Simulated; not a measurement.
# GaN (P6_3mc): H_N, q = +2

One charge state (+2) of a hydrogen on a lattice site in GaN (P6_3mc), run in a cell of 72 host atoms with 1 N taken out and 1 H put in.

Calculated with an electronic-structure code; plane-wave PAW DFT, r2SCAN; relaxation and single points of a defect supercell at fixed charge in a uniform background.

### Step 1. The structure

The cell holds 72 atoms: 36 Ga, 35 N and 1 H. Cell: a = 9.550 Å, b = 9.550 Å, c = 10.368 Å, α = 90.0°, β = 90.0°, γ = 120.0°. It derives from GaN (space group P6_3mc). Nearest the centre at fractional (0.556, 0.444, 0.438): H35 at 0.00 Å, Ga26 at 1.95 Å, Ga58 at 1.95 Å, Ga34 at 1.95 Å, Ga33 at 1.95 Å, N28 at 3.18 Å, N32 at 3.18 Å, N60 at 3.18 Å. The cell carries charge +2.

Structure file:

```xyz
72
Lattice="9.5498 0.0000 0.0000 -4.7749 8.2704 0.0000 0.0000 0.0000 10.3677" Properties=species:S:1:pos:R:3 pbc="T T T"
Ga    1.5916    0.9189    2.5873
Ga    0.0000    1.8379    5.1792
N     1.5916    0.9189    4.5405
N     0.0000    1.8379    1.9486
Ga    1.5916    0.9189    7.7711
Ga    0.0000    1.8379   10.3630
N     1.5916    0.9189    9.7243
N     0.0000    1.8379    7.1324
Ga    0.0000    3.6757    2.5873
Ga   -1.5916    4.5947    5.1792
N     0.0000    3.6757    4.5405
N    -1.5916    4.5947    1.9486
Ga    0.0000    3.6757    7.7711
Ga   -1.5916    4.5947   10.3630
N     0.0000    3.6757    9.7243
N    -1.5916    4.5947    7.1324
Ga   -1.5916    6.4325    2.5873
Ga   -3.1833    7.3515    5.1792
N    -1.5916    6.4325    4.5405
N    -3.1833    7.3515    1.9486
Ga   -1.5916    6.4325    7.7711
Ga   -3.1833    7.3515   10.3630
N    -1.5916    6.4325    9.7243
N    -3.1833    7.3515    7.1324
Ga    4.7749    0.9189    2.5873
Ga    3.1833    1.8379    5.1792
N     4.7749    0.9189    4.5405
N     3.1833    1.8379    1.9486
Ga    4.7749    0.9189    7.7711
Ga    3.1833    1.8379   10.3630
N     4.7749    0.9189    9.7243
N     3.1833    1.8379    7.1324
Ga    3.1833    3.6757    2.5873
Ga    1.5916    4.5947    5.1792
H     3.1833    3.6757    4.5405
N     1.5916    4.5947    1.9486
Ga    3.1833    3.6757    7.7711
Ga    1.5916    4.5947   10.3630
N     3.1833    3.6757    9.7243
N     1.5916    4.5947    7.1324
Ga    1.5916    6.4325    2.5873
Ga    0.0000    7.3515    5.1792
N     1.5916    6.4325    4.5405
N     0.0000    7.3515    1.9486
Ga    1.5916    6.4325    7.7711
Ga    0.0000    7.3515   10.3630
N     1.5916    6.4325    9.7243
N     0.0000    7.3515    7.1324
Ga    7.9582    0.9189    2.5873
Ga    6.3665    1.8379    5.1792
N     7.9582    0.9189    4.5405
N     6.3665    1.8379    1.9486
Ga    7.9582    0.9189    7.7711
Ga    6.3665    1.8379   10.3630
N     7.9582    0.9189    9.7243
N     6.3665    1.8379    7.1324
Ga    6.3665    3.6757    2.5873
Ga    4.7749    4.5947    5.1792
N     6.3665    3.6757    4.5405
N     4.7749    4.5947    1.9486
Ga    6.3665    3.6757    7.7711
Ga    4.7749    4.5947   10.3630
N     6.3665    3.6757    9.7243
N     4.7749    4.5947    7.1324
Ga    4.7749    6.4325    2.5873
Ga    3.1833    7.3515    5.1792
N     4.7749    6.4325    4.5405
N     3.1833    7.3515    1.9486
Ga    4.7749    6.4325    7.7711
Ga    3.1833    7.3515   10.3630
N     4.7749    6.4325    9.7243
N     3.1833    7.3515    7.1324
```

The host's dielectric constants go in as inputs: (5.83, 5.83, 6.02) for the electrons alone, (10.10, 10.10, 11.19) with the ions, computed on the host (DFPT, PBEsol, on the r2SCAN cell), and a cell off the functional's own equilibrium shifts the ionic part.

The cell's shortest repeat is 9.5 Å.

### Step 2. Geometry, r2SCAN

Each atom starts 0.05 Å or so off its site in a random direction: a symmetric start keeps its symmetry, and would miss off-centre moves and Jahn–Teller distortions. Forces are taken at one point at (¼, ¼, ¼). The cell holds 2 electrons fewer than the neutral one, with a uniform background that keeps it neutral on the whole.

qp2.relax/input.yaml reads:

```yaml
crystal:
  lattice:
    - [3.18327254, 0.0, 0.0]
    - [-1.59163627, 2.75679489, 0.0]
    - [0.0, 0.0, 5.18383161]
  atoms:
    - { symbol: Ga, position: [0.66666667, 0.33333333, 0.49910624] }
    - { symbol: Ga, position: [0.33333333, 0.66666667, 0.99910624] }
    - { symbol: "N", position: [0.66666667, 0.33333333, 0.87589376] }
    - { symbol: "N", position: [0.33333333, 0.66666667, 0.37589376] }
  supercell: [3, 3, 2]
  defects: [{ substitution: { at: 34, symbol: H } }]
total_charge: 2
basis:
  ecutwfc: 500
  xc_grid: 2
hamiltonian:
  xc: r2scan
  pseudopotentials: { kind: paw, paw: { folder: soft_1 } }
kpoints:
  mp_grid: { grid: [1, 1, 1], shift: [0.25, 0.25, 0.25] }
scf:
  occupations: { method: fixed }
  max_iter: 80
output:
  forces: true
  charged_corrections: { epsilon: [5.83, 5.83, 6.02], static_epsilon: [10.1, 10.1, 11.19] }
relax:
  f_tol: 0.02
  max_steps: 80
  random_displacement: { amplitude: 0.05, seed: 1449 }
checkpoint:
  write: "../qp2.relax.run"
  compress: false
  write_wavefunctions: true
  write_every: 100000
```

Launch:

```
dft run input.yaml --threads 4 --pin off --max-ram 15073MiB --backend cpu --events-out ev --progress --plain --runs-dir out
```

Numbers of over 12 decimals in the logs are rounded to 6 here.

Output:

```text
[... repeated set-up lines and file paths are left out, and long positions are rounded to six places ...]
Engine: dft, aarch64-unknown-linux-gnu
Pseudopotentials: kind: paw
Pseudopotential: Ga, paw, valence charge 13, recommended cutoff 500 eV (meta_gga), soft_1/Ga.paw
Pseudopotential: N, paw, valence charge 5, recommended cutoff 500 eV (meta_gga), soft_1/N.paw
Pseudopotential: H, paw, valence charge 1, recommended cutoff 500 eV (meta_gga), soft_1/H.paw
Functional definition: r2SCAN
  parameter k0 = 0.174
  parameter k1 = 0.065
  parameter a1 = 4.9479
  exchange = r2scan_x(k0 = k0, k1 = k1, a1 = a1)
  correlation = r2scan_c
Crystal: 72 atoms, lattice volume = 818.845 Å³
Basis set: ecut = 500 eV, 20899 PW (Γ), exchange–correlation on 144×144×160 points (8 copies of the dense FFT grid, shifted against one another)
Bands: 393, of which v1, the nominal top of the filled ones, is band 321 counted from 1 (320 counted from 0)
Symmetry: 1 space group operations
k-points: 1
Non-local potential: Ga, projectors of the file, l = 0: 2, l = 1: 2, l = 2: 3, l = 3: 1
Non-local potential: N, projectors of the file, l = 0: 2, l = 1: 2, l = 2: 1
Non-local potential: H, projectors of the file, l = 0: 2, l = 1: 1
PAW form: soft (Blöchl's): semilocal exchange-correlation on the pseudo side does not see the compensation charge
PAW frozen core: Ga, regenerated for the run's functional (the file was generated under x = pbe(κ = 0.804, μ = 0.219515), c = pbe(β = 0.066725))
PAW frozen core: N, regenerated for the run's functional (the file was generated under x = pbe(κ = 0.804, μ = 0.219515), c = pbe(β = 0.066725))
PAW one-centre angular grid: Ga, 590 points (default); XC on 160 Gauss nodes
PAW one-centre angular grid: N, 302 points (default); XC on 160 Gauss nodes
PAW one-centre angular grid: H, 302 points (default); XC on 160 Gauss nodes
Initial density: superposition of atomic densities (chi_scale 0.1, normalization cell, long waves kept (reshape's long-wave potential 0.27 eV rms))
Initial wavefunctions: pseudopotential atomic-orbital guess
Functional: x = r2scan, c = r2scan; τ floored in thin density (d = 2e-4 eV/Å³)
SCF iter   1: F=—  HF=-150019.196484 eV  |F-HF|=—  |Δ(HF+E_count)|=         —  Δρ=1.24e-1  dr2=9.48e1  dr2_τ=9.73e0  ethr=3.10e-3  ⟨swp⟩=4.0  Hψ=1026  notcnv=0  defer=68
preconditioner: auto → Resta (q_TF=auto, 2.620 Å⁻¹)  ε∞=4.3  [insulator: Δε(μ)=3.297 eV  Ē_g=18.052 eV  n_scr=236 (ndim 8)  ℏωp=32.9 eV  f_vac=0.000  ε∞_Penn≈4.3]
SCF iter   2: F=—  HF=-149997.587594 eV  |F-HF|=—  |Δ(HF+E_count)|=    2.16e1  Δρ=5.38e-2  dr2=1.30e1  dr2_τ=1.36e0  ethr=3.10e-3  ⟨swp⟩=3.0  Hψ=755  notcnv=0  defer=70
SCF iter   3: F=—  HF=-149998.236646 eV  |F-HF|=—  |Δ(HF+E_count)|=   6.49e-1  Δρ=1.84e-2  dr2=2.19e0  dr2_τ=1.48e-1  ethr=2.02e-3  ⟨swp⟩=2.0  Hψ=431  notcnv=0  defer=69
SCF iter   4: F=—  HF=-149998.056833 eV  |F-HF|=—  |Δ(HF+E_count)|=   1.80e-1  Δρ=4.34e-3  dr2=9.47e-2  dr2_τ=4.43e-3  ethr=3.42e-4  ⟨swp⟩=3.0  Hψ=648  notcnv=0  defer=70
SCF iter   5: F=—  HF=-149998.121298 eV  |F-HF|=—  |Δ(HF+E_count)|=   6.45e-2  Δρ=1.94e-3  dr2=3.22e-2  dr2_τ=3.61e-3  ethr=1.47e-5  ⟨swp⟩=3.0  Hψ=650  notcnv=0  defer=70
SCF iter   6: F=—  HF=-149998.108292 eV  |F-HF|=—  |Δ(HF+E_count)|=   1.30e-2  Δρ=4.06e-4  dr2=1.40e-3  dr2_τ=4.89e-5  ethr=5.01e-6  ⟨swp⟩=2.0  Hψ=648  notcnv=0  defer=70
SCF iter   7: F=—  HF=-149998.109408 eV  |F-HF|=—  |Δ(HF+E_count)|=   1.12e-3  Δρ=1.64e-4  dr2=1.84e-4  dr2_τ=1.68e-5  ethr=2.18e-7  ⟨swp⟩=2.0  Hψ=716  notcnv=0  defer=70
SCF iter   8: F=—  HF=-149998.109419 eV  |F-HF|=—  |Δ(HF+E_count)|=   1.10e-5  Δρ=6.71e-5  dr2=3.80e-5  dr2_τ=2.48e-6  ethr=2.87e-8  ⟨swp⟩=2.0  Hψ=646  notcnv=0  defer=70
SCF iter   9: F=-149998.109418 eV  HF=-149998.109419 eV  |F-HF|=6.73e-7  |Δ(HF+E_count)|=   3.60e-7  Δρ=1.79e-5  dr2=2.72e-6  dr2_τ=1.61e-7  ethr=1.56e-9  ⟨swp⟩=4.0  Hψ=1261  notcnv=0
SCF 1 converged in 9 iterations: F = -149998.109418 eV  dr2 = 2.72e-6
  greatest PAW one-centre occupation: 0.994 electrons in one spin orbital (limit 2), on the Ga atom at site 32 (counted from 0), in its partial waves of l = 2
relax step   1: F+E_penalty+E_count = -149998.10941817 eV  Δ(F+E_penalty+E_count) = +0.000e0 eV  max|allowed force component| = 2.675e0 eV/Å  Δτ_max = 0.0000 Å  (9 SCF iters, dr2 threshold 1.00e-5 eV, accepted)
[... the SCF cycles and remarks between the steps are left out from here to the last step ...]
relax step   2: F+E_penalty+E_count = -150000.52767337 eV  Δ(F+E_penalty+E_count) = -2.418e0 eV  max|allowed force component| = 1.186e0 eV/Å  Δτ_max = 0.1953 Å  (7 SCF iters, dr2 threshold 1.00e-4 eV, accepted)
relax step   3: F+E_penalty+E_count = -150001.06490966 eV  Δ(F+E_penalty+E_count) = -5.372e-1 eV  max|allowed force component| = 2.059e-1 eV/Å  Δτ_max = 0.1049 Å  (6 SCF iters, dr2 threshold 8.79e-5 eV, accepted)
relax step   4: F+E_penalty+E_count = -150001.08398379 eV  Δ(F+E_penalty+E_count) = -1.907e-2 eV  max|allowed force component| = 1.299e-1 eV/Å  Δτ_max = 0.0777 Å  (6 SCF iters, dr2 threshold 2.65e-6 eV, accepted)
relax step   5: F+E_penalty+E_count = -150001.08747426 eV  Δ(F+E_penalty+E_count) = -3.490e-3 eV  max|allowed force component| = 5.894e-2 eV/Å  Δτ_max = 0.0269 Å  (6 SCF iters, dr2 threshold 1.05e-6 eV, accepted)
relax step   6: F+E_penalty+E_count = -150001.08935650 eV  Δ(F+E_penalty+E_count) = -1.882e-3 eV  max|allowed force component| = 4.187e-2 eV/Å  Δτ_max = 0.0191 Å  (6 SCF iters, dr2 threshold 7.15e-7 eV, accepted)
relax step   7: F+E_penalty+E_count = -150001.09208963 eV  Δ(F+E_penalty+E_count) = -2.733e-3 eV  max|allowed force component| = 3.474e-2 eV/Å  Δτ_max = 0.0561 Å  (8 SCF iters, accepted)
relax step   8: F+E_penalty+E_count = -150001.09275380 eV  Δ(F+E_penalty+E_count) = -6.642e-4 eV  max|allowed force component| = 1.883e-2 eV/Å  Δτ_max = 0.0056 Å  (5 SCF iters, dr2 threshold 6.09e-7 eV, accepted)
iter 1 solved again at ethr=6.25e-11 eV; its pass at ethr=3.10e-3 eV (dr2=4.01e-7 eV) is discarded
SCF iter   1: F=—  HF=-150001.092754 eV  |F-HF|=—  |Δ(HF+E_count)|=         —  Δρ=7.01e-6  dr2=4.01e-7  dr2_τ=4.43e-8  ethr=6.25e-11  ⟨swp⟩=1.0  Hψ=991  notcnv=0  defer=68
SCF iter   2: F=-150001.092754 eV  HF=-150001.092754 eV  |F-HF|=1.02e-9  |Δ(HF+E_count)|=   8.61e-8  Δρ=3.01e-6  dr2=8.40e-8  dr2_τ=6.37e-9  ethr=1.56e-11  ⟨swp⟩=2.0  Hψ=1302  notcnv=0
SCF 9 converged in 2 iterations: F = -150001.092754 eV  dr2 = 8.40e-8
relax step   9: F+E_penalty+E_count = -150001.09275399 eV  Δ(F+E_penalty+E_count) = -1.943e-7 eV  max|allowed force component| = 1.898e-2 eV/Å  Δτ_max = 0.0000 Å  (2 SCF iters, accepted)
NSCF: frozen V_eff on 1 k-points
the band table was solved once a step of the walk had ended and its energy, with any forces and stress, was formed, with the checks that follow a solve (1497 applications of the Hamiltonian). They found nothing against the state; [...]
iter 1 solved again at ethr=1.31e-11 eV; its pass at ethr=3.10e-3 eV (dr2=8.41e-8 eV) is discarded
SCF iter   1: F=—  HF=-150001.092754 eV  |F-HF|=—  |Δ(HF+E_count)|=         —  Δρ=3.01e-6  dr2=8.40e-8  dr2_τ=6.39e-9  ethr=1.31e-11  ⟨swp⟩=1.0  Hψ=1090  notcnv=0
SCF iter   2: F=-150001.092754 eV  HF=-150001.092754 eV  |F-HF|=4.45e-9  |Δ(HF+E_count)|=   5.01e-9  Δρ=1.88e-6  dr2=3.46e-8  dr2_τ=3.97e-10  ethr=1.31e-11  ⟨swp⟩=3.0  Hψ=1014  notcnv=0
SCF 10 converged in 2 iterations: F = -150001.092754 eV  dr2 = 3.46e-8
NSCF: frozen V_eff on 1 k-points
the band table was solved once a step of the walk had ended and its energy, with any forces and stress, was formed, with the checks that follow a solve (1108 applications of the Hamiltonian). They found nothing against the state; [...]
SCF converged after 2 iterations
Free energy (F): -150001.092754 eV
Harris-Foulkes:  -150001.092754 eV  (|F-HF|=4.45e-9)
Internal energy: -150001.092754 eV  (E = F + TS)
E sigma→0 (E₀):  -150001.092754 eV
Fermi energy:    9.051382 eV
--- Per-component energies (eV) ---
  E_band       = -617.565954
  E_kinetic    = 8513.036228
  E_local      = -51585.526679  (includes V_loc(G=0)·N_el)
  E_nonlocal   = -1948.971102
  E_hartree    = 32661.047305
  E_xc         = -4101.657932
  E_vxc        = -4942.347201  (∫ρ·V_xc dr)
  E_paw        = -76954.848248  (= ΣΔE_a)
  E_vpaw       = -16244.668435  (= ΣTr[D̂ρ^β])
  E_aug_tail   = 0.000848  (compensation charges beyond the density's cutoff)
  E_vtau       = 268.814749  (kinetic-family band-sum trace: ∫τ·v_τ [+ j·A + Jᵃ·Aᵃ] dr)
  E_ewald      = -56559.628053
  E_core_change = -24.545120  (= ΣΔE_core)
  E_smearing   = -0.000000  (= −TS)
  E_closure    = -0.000000  (closes the sum)
  E_deformation_potential = 35.994663  (in the stress; not in F)
  Σ components = -150001.092754   (vs F -150001.092754, Δ=0.00e0)
--- Forces (eV/Å), atoms counted from 1 ---
  atom   1  Ga     0.00349536     0.00332661     0.00561593
  atom   2  Ga     0.00181533     0.00710580     0.00183563
  [... 23 atoms left out ...]
  atom  26  Ga     0.00240135     0.00705920    -0.00022697
  [... 1 atom left out ...]
  atom  28  N      0.00302657    -0.00350906    -0.00385571
  [... 3 atoms left out ...]
  atom  32  N      0.00006143    -0.00313332    -0.00215835
  atom  33  Ga    -0.00119721     0.00272683     0.01160929
  atom  34  Ga     0.01175357    -0.00924380    -0.00261907
  atom  35  H     -0.00823304     0.00643761    -0.00628444
  atom  36  N     -0.00162058     0.00332293     0.00961735
  [... 21 atoms left out ...]
  atom  58  Ga     0.01908128     0.00645444     0.00244739
  [... 1 atom left out ...]
  atom  60  N      0.00174006     0.00004264     0.00083268
  [... 3 atoms left out ...]
  atom  64  N     -0.00719975     0.00096680    -0.00742874
  [... 8 atoms left out ...]
  max |Σ_I F_I| component: 8.54e-3 eV/Å
--- Charged-cell corrections in eV (Makov–Payne, q = +2.000 e, ε = [10.100, 10.100, 11.190]) ---
  F (periodic)     = -150001.092754  (uncorrected; the corrections below are reported, never added to it)
  E_corr1          = +0.839508  (monopole, q²α_M/2ε̄L, of the cell on which ε is isotropic)
  F Makov-Payne    = -150000.253246  (F + E_corr1; no measured alignment; for a localised charge, not one spread in a band: unchecked)
  no potential alignment in this run, which stands beside a crystal: run the host's input off dft write-host-input, and read the two finished runs by dft place-levels (neither reads a slab, a wire or a sheet, whose cell leaves a vacuum)
--- Band table (eV) ---
  k-point 0: bands = ["-7.2542", "-7.0931", "-7.0346", "-6.9785", [... 385 left out ...] "18.4370", "18.4510", "18.5458", "18.7932"]
--- Relaxed structure (9 steps of the walk, 9 accepted, 0 SCFs on fresh bases) ---
  F+E_penalty+E_count = -150001.09275399 eV   max|allowed force component| = 1.898e-2 eV/Å
  atoms:
    - { symbol: Ga, position: [0.220389, 0.109899, 0.248581] }
    - { symbol: Ga, position: [0.109550, 0.221249, 0.501155] }
    [... 23 atoms left out ...]
    - { symbol: Ga, position: [0.431154, 0.196056, 0.507974] }
    [... 1 atom left out ...]
    - { symbol: N, position: [0.443637, 0.220251, 0.188929] }
    [... 3 atoms left out ...]
    - { symbol: N, position: [0.444674, 0.222229, 0.689210] }
    - { symbol: Ga, position: [0.555697, 0.444425, 0.218044] }
    - { symbol: Ga, position: [0.437340, 0.563182, 0.505055] }
    - { symbol: H, position: [0.555383, 0.454782, 0.453430] }
    - { symbol: N, position: [0.443663, 0.556172, 0.188110] }
    [... 21 atoms left out ...]
    - { symbol: Ga, position: [0.797799, 0.566042, 0.506455] }
    [... 1 atom left out ...]
    - { symbol: N, position: [0.779764, 0.556341, 0.188693] }
    [... 3 atoms left out ...]
    - { symbol: N, position: [0.777292, 0.554969, 0.688918] }
    [... 8 atoms left out ...]
```

The job ended after 4 min (4 threads of Arm Neoverse V2, shared host; peak memory 2.8 GiB; 15 min of CPU time).

Relaxation path:

```
step  energy less that of the first step (eV)  largest force component (eV/Å)
   1                                   0.0000                          2.6745
   2                                  -2.4183                          1.1862
   3                                  -2.9555                          0.2059
   4                                  -2.9746                          0.1299
   5                                  -2.9781                          0.0589
   6                                  -2.9799                          0.0419
   7                                  -2.9827                          0.0347
   8                                  -2.9833                          0.0188
   9                                  -2.9833                          0.0190
```

The atoms that moved most (Å, from the sites as typed, ahead of the random displacement, the mean shift of all atoms taken out):

```
atom      dx      dy      dz  length
Ga33   0.000   0.002  -0.329   0.329
Ga26  -0.003  -0.214   0.085   0.231
 H35  -0.052   0.088   0.158   0.188
Ga58   0.140   0.089   0.069   0.179
Ga34  -0.105   0.065   0.054   0.135
Ga38  -0.028   0.016  -0.039   0.051
Ga62   0.020   0.017  -0.037   0.045
Ga30  -0.004  -0.025  -0.036   0.044
```

The largest force component ends at 0.0190 eV/Å, within the tolerance of 0.02 eV/Å. The energy fell by 2.98 eV, counted from the randomly displaced start.

Neighbours of H35 at the end:

```
atom  distance (Å)
Ga34         1.948
Ga58         2.081
Ga26         2.214
Ga33         2.442
 N40         2.997
 N64         3.056
 N43         3.074
Ga37         3.090
 N32         3.111
 N11         3.122
 N67         3.133
```

(Continued in part 2 of 2.)

[Logs are printed without paths, hosts, clocks, repeated set-up lines and the standing remarks that a program may print on its own settings, such as how far it seeks lower states.]

[Hosts, paths, dates, database ids (printed as entryN), source tags and the programs' standing remarks are cut or masked in the printed files.]

[A defect's name tells the site on which it was built; relaxed atoms can leave that site.]

[For some hosts the program warned that the k-mesh of the response run may be too coarse for force constants and the static dielectric constant; such warnings are not shown here.]
